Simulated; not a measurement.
## Predicting a coupling of KFe2Se2 from a short series in U

How does one exchange coupling of KFe2Se2 follow the Hubbard U? One row of the series is withheld as a test of the fit.

Main program and level: unnamed code; PBEsol with U = 4.5 eV on Fe d; plane-wave spin-polarised DFT, collinear, default PAW files, exchange couplings from one run's states.

In doubt: couplings from runs with rigid moments are approximate, which bears on exchange couplings and what follows from them; warnings of the run leave room for a lower electronic state (in some of the runs), so energies may not be the lowest and differences between runs may mislead.

### Step 1. The structure

Symmetry: I4/mmm, No. 139, tetragonal system. Conventional cell: a = 3.784 Å, b = 3.784 Å, c = 14.906 Å, α = 90.00°, β = 90.00°, γ = 90.00°. K has 8 Se at 3.40 Å and 4 K at 3.78 Å nearest. Fe has 4 Se at 2.49 Å and 4 Fe at 2.68 Å nearest. Nearest to Se lie 4 Fe at 2.49 Å and 4 K at 3.40 Å. Farther neighbours and most contacts between anions are not listed.

### Step 2. The reference run

input.yaml reads:

```yaml
crystal:
  lattice:
    - [-1.891779, 1.891779, 7.453237]
    - [1.891779, -1.891779, 7.453237]
    - [1.891779, 1.891779, -7.453237]
  atoms:
    - { symbol: K, position: [0.0, 0.0, 0.0] }
    - { symbol: Fe, position: [0.75, 0.25, 0.5], spin: 3.1 }
    - { symbol: Fe, position: [0.25, 0.75, 0.5], spin: 3.1 }
    - { symbol: Se, position: [0.641183, 0.641183, 0.0] }
    - { symbol: Se, position: [0.358817, 0.358817, 0.0] }
magnetization:
  spin_polarized: true
kpoints:
  mp_grid: { grid: [10, 10, 10] }
  band_path:
    path:
      - [0.0, 0.0, 0.0]
      - [0.0, 0.0, 0.5]
      - [0.25, 0.25, 0.25]
      - [0.0, 0.5, 0.0]
      - [0.0, 0.0, 0.0]
      - [0.5, 0.5, -0.5]
      - [0.2661061206, 0.7338938794, -0.2661061206]
    npoints: 11
hamiltonian:
  xc: pbesol
  hubbard:
    sites: [{ species: Fe, l: d, u_eff: 4.5, starting_ns: occupation_matrices }]
    projectors: ortho-atomic
scf:
  occupations: { method: fermi_dirac, width: 0.05 }
  lower_state_search: "off"
output:
  write_bands: true
  eigenstates:
    nscf_kmesh: { grid: [10, 10, 10] }
    top_band: c74
    exchange_couplings: { magnetic: [{ species: Fe }], moments: rigid }
checkpoint:
  read: ground.run
```

Launch:

```bash
> dft run input.yaml --threads 4 --pin off --max-ram 8192MiB --backend cpu --events-out ev --progress --plain --runs-dir out
```

Numbers of over 12 decimals in the logs are rounded to 6 here.

Log:

```text
[...]
k-point 0 ↑: bands = [... 33 lower, 5.8912, 6.4398, 7.5668, 7.5668, 8.2681, 9.6007, 9.6007, 10.5590, ... 7 higher]
  k-point 1 ↑: bands = [... 33 lower, 5.8839, 6.0431, 7.1960, 7.6213, 8.3420, 8.9608, 9.1562, 11.4325, ... 7 higher]
  k-point 2 ↑: bands = [... 33 lower, 5.5301, 5.7547, 6.5065, 7.6431, 8.2850, 8.3544, 8.4309, 12.4417, ... 7 higher]
  k-point 101 ↓: bands = [... 33 lower, 9.9818, 11.0110, 12.3644, 12.9525, 12.9525, 13.1558, 13.1558, 13.2216, ... 7 higher]
Occupation matrices written to <dir>
[key lines of the parts left out:]
SCF converged after 14 iterations
Magnetization: 6.9276 μB (39.9638 up, 33.0362 down)
Free energy (F): -21260.149484 eV
Fermi energy:    9.619604 eV
```

Run time: 98 s. Hardware: 4 threads of Arm Neoverse V2, shared host; peak memory 1.9 GiB; 6.4 min of CPU time.

The state is ferromagnetic, the couplings are taken by the formula for rigid moments, and E = −Σ J_ij e_i·e_j over ordered pairs of unit vectors. The series follows the Fe–Fe pairs at 3.78 Å that are the strongest in this run. The other runs read the same saved state with another U_eff and converge it again.

### Step 3. The series

| U (eV) | J (meV) | mean-field temperature (K) | largest moment (μB) | cheapest rotation on the mesh | gap |
| --- | --- | --- | --- | --- | --- |
| 2.25 | -15.1 | 752 | 3.01 | negative | none |
| 3.38 | ? | ? | ? | ? | ? |
| 4.5 | -9.048 | 430 | 3.10 | negative | none |
| 5.62 | -5.762 | 279 | 3.12 | negative | none |
| 6.75 | -3.857 | 225 | 3.14 | negative | none |

The cheapest rotation is the lowest energy of a small turn of the moments; a negative one marks a state that is not the lowest by its couplings. Wanted: J at U = 3.38 eV.

### Step 4. The fit

As a first guess: antiferromagnetic exchange by virtual hops, direct or through an anion, goes as t²/(U + Δ) in its simplest form, with a hopping t and an offset Δ that U does not change. Then 1/|J| is a straight line in U: 1/|J| = a + b U.

| x = U | y = 1/\|J\| | x − x̄ | y − ȳ | fit |
| --- | --- | --- | --- | --- |
| 2.25 | 0.06623 | -2.53 | -0.0862 | 0.04767 |
| 4.5 | 0.1105 | -0.280 | -0.0419 | 0.1408 |
| 5.62 | 0.1736 | 0.840 | 0.0212 | 0.1872 |
| 6.75 | 0.2593 | 1.97 | 0.107 | 0.2339 |

With x̄ = 4.78 and ȳ = 0.1524, least squares gives b = Σ(x − x̄)(y − ȳ)/Σ(x − x̄)² = 0.04139 and a = ȳ − b x̄ = -0.04547. At x = 3.38 the line gives y = 0.09444, so J = -10.6 meV.

### Step 5. Results

```yaml
j_predicted_by_the_fit: -10.6 meV
j_of_the_withheld_run: -14.5 meV
mean_field_temperature_of_the_withheld_run: 800 K
largest_moment_of_the_withheld_run: 3.07 μB
its_cheapest_rotation_and_gap: negative, none
```

In words: The fit predicts -10.6 meV, and the withheld run gave -14.5 meV: a miss of 27 %. The line holds the rows used within 39 % of J, so this law does not describe the series. No offset Δ is read from this fit. A straight line in J itself holds these rows as well or better (within 12 %), so the series does not single out the hopping form. In 5 of the 5 runs the program gave no Tyablikov temperature (state not lowest). In every row the state is not the lowest by its own couplings, so another order may lie lower. At 5.62 and 6.75 another pair is stronger than the one followed. Where the cheapest rotation is negative the state is not the lowest by its own couplings, or nearly so, and the mean-field temperature can be that of another order; the fit is made on J alone. At constrained moments the reference run gives -10.3 meV for these pairs.

Caveats: Couplings at rigid moments can miss size and sign. Temperatures are mean-field values for classical spins, which lie above the model's own transition. Against total energies, these couplings put the other orders at 4.1 meV («antiferro q=(0,1/2,0) +−+−», self-consistent 4.8), -47 meV («antiferro q=(0,0,1/2) +−+−», self-consistent 16) and 60 meV («antiferro +−», self-consistent 169) a magnetic atom above «ferro ++» (free energies at a smearing of 0.05 eV; pairs out to 11.4 Å, the last 1 Å of which moves the sums by up to 3.9 meV; q in fractions of the reciprocal vectors of the smallest cell). The cell is a computed entry of a database, at its computed volume; whether it is the phase that this substance takes at low temperature was not checked, so the results belong to this structure alone. Left out of this account: 1 Monte Carlo run that failed a check (kept pairs that miss the full mean field or do not join the spins in all directions, a cold end out of equilibrium, or a doubtful anisotropy). The program's own search for lower states was off in the run that this rests on. This state has no gap, for one spin at least. Whether the real crystal is a metal was not checked: correlation or a distortion that this level or cell lacks can open a gap in such compounds, and a U can create order in a metal.

[Logs and program files are shortened in this print: banners, set-up blocks, solver, clock and traceback lines can be left out without a mark of their own.]

[Logs are printed without paths, hosts, clocks, repeated set-up lines and the standing remarks that a program may print on its own settings, such as how far it seeks lower states.]

[Hosts, paths, dates, database ids (printed as entryN), source tags and the programs' standing remarks are cut or masked in the printed files.]

[Where a cell is said to come from a database of computed structures, the database is the Materials Project.]
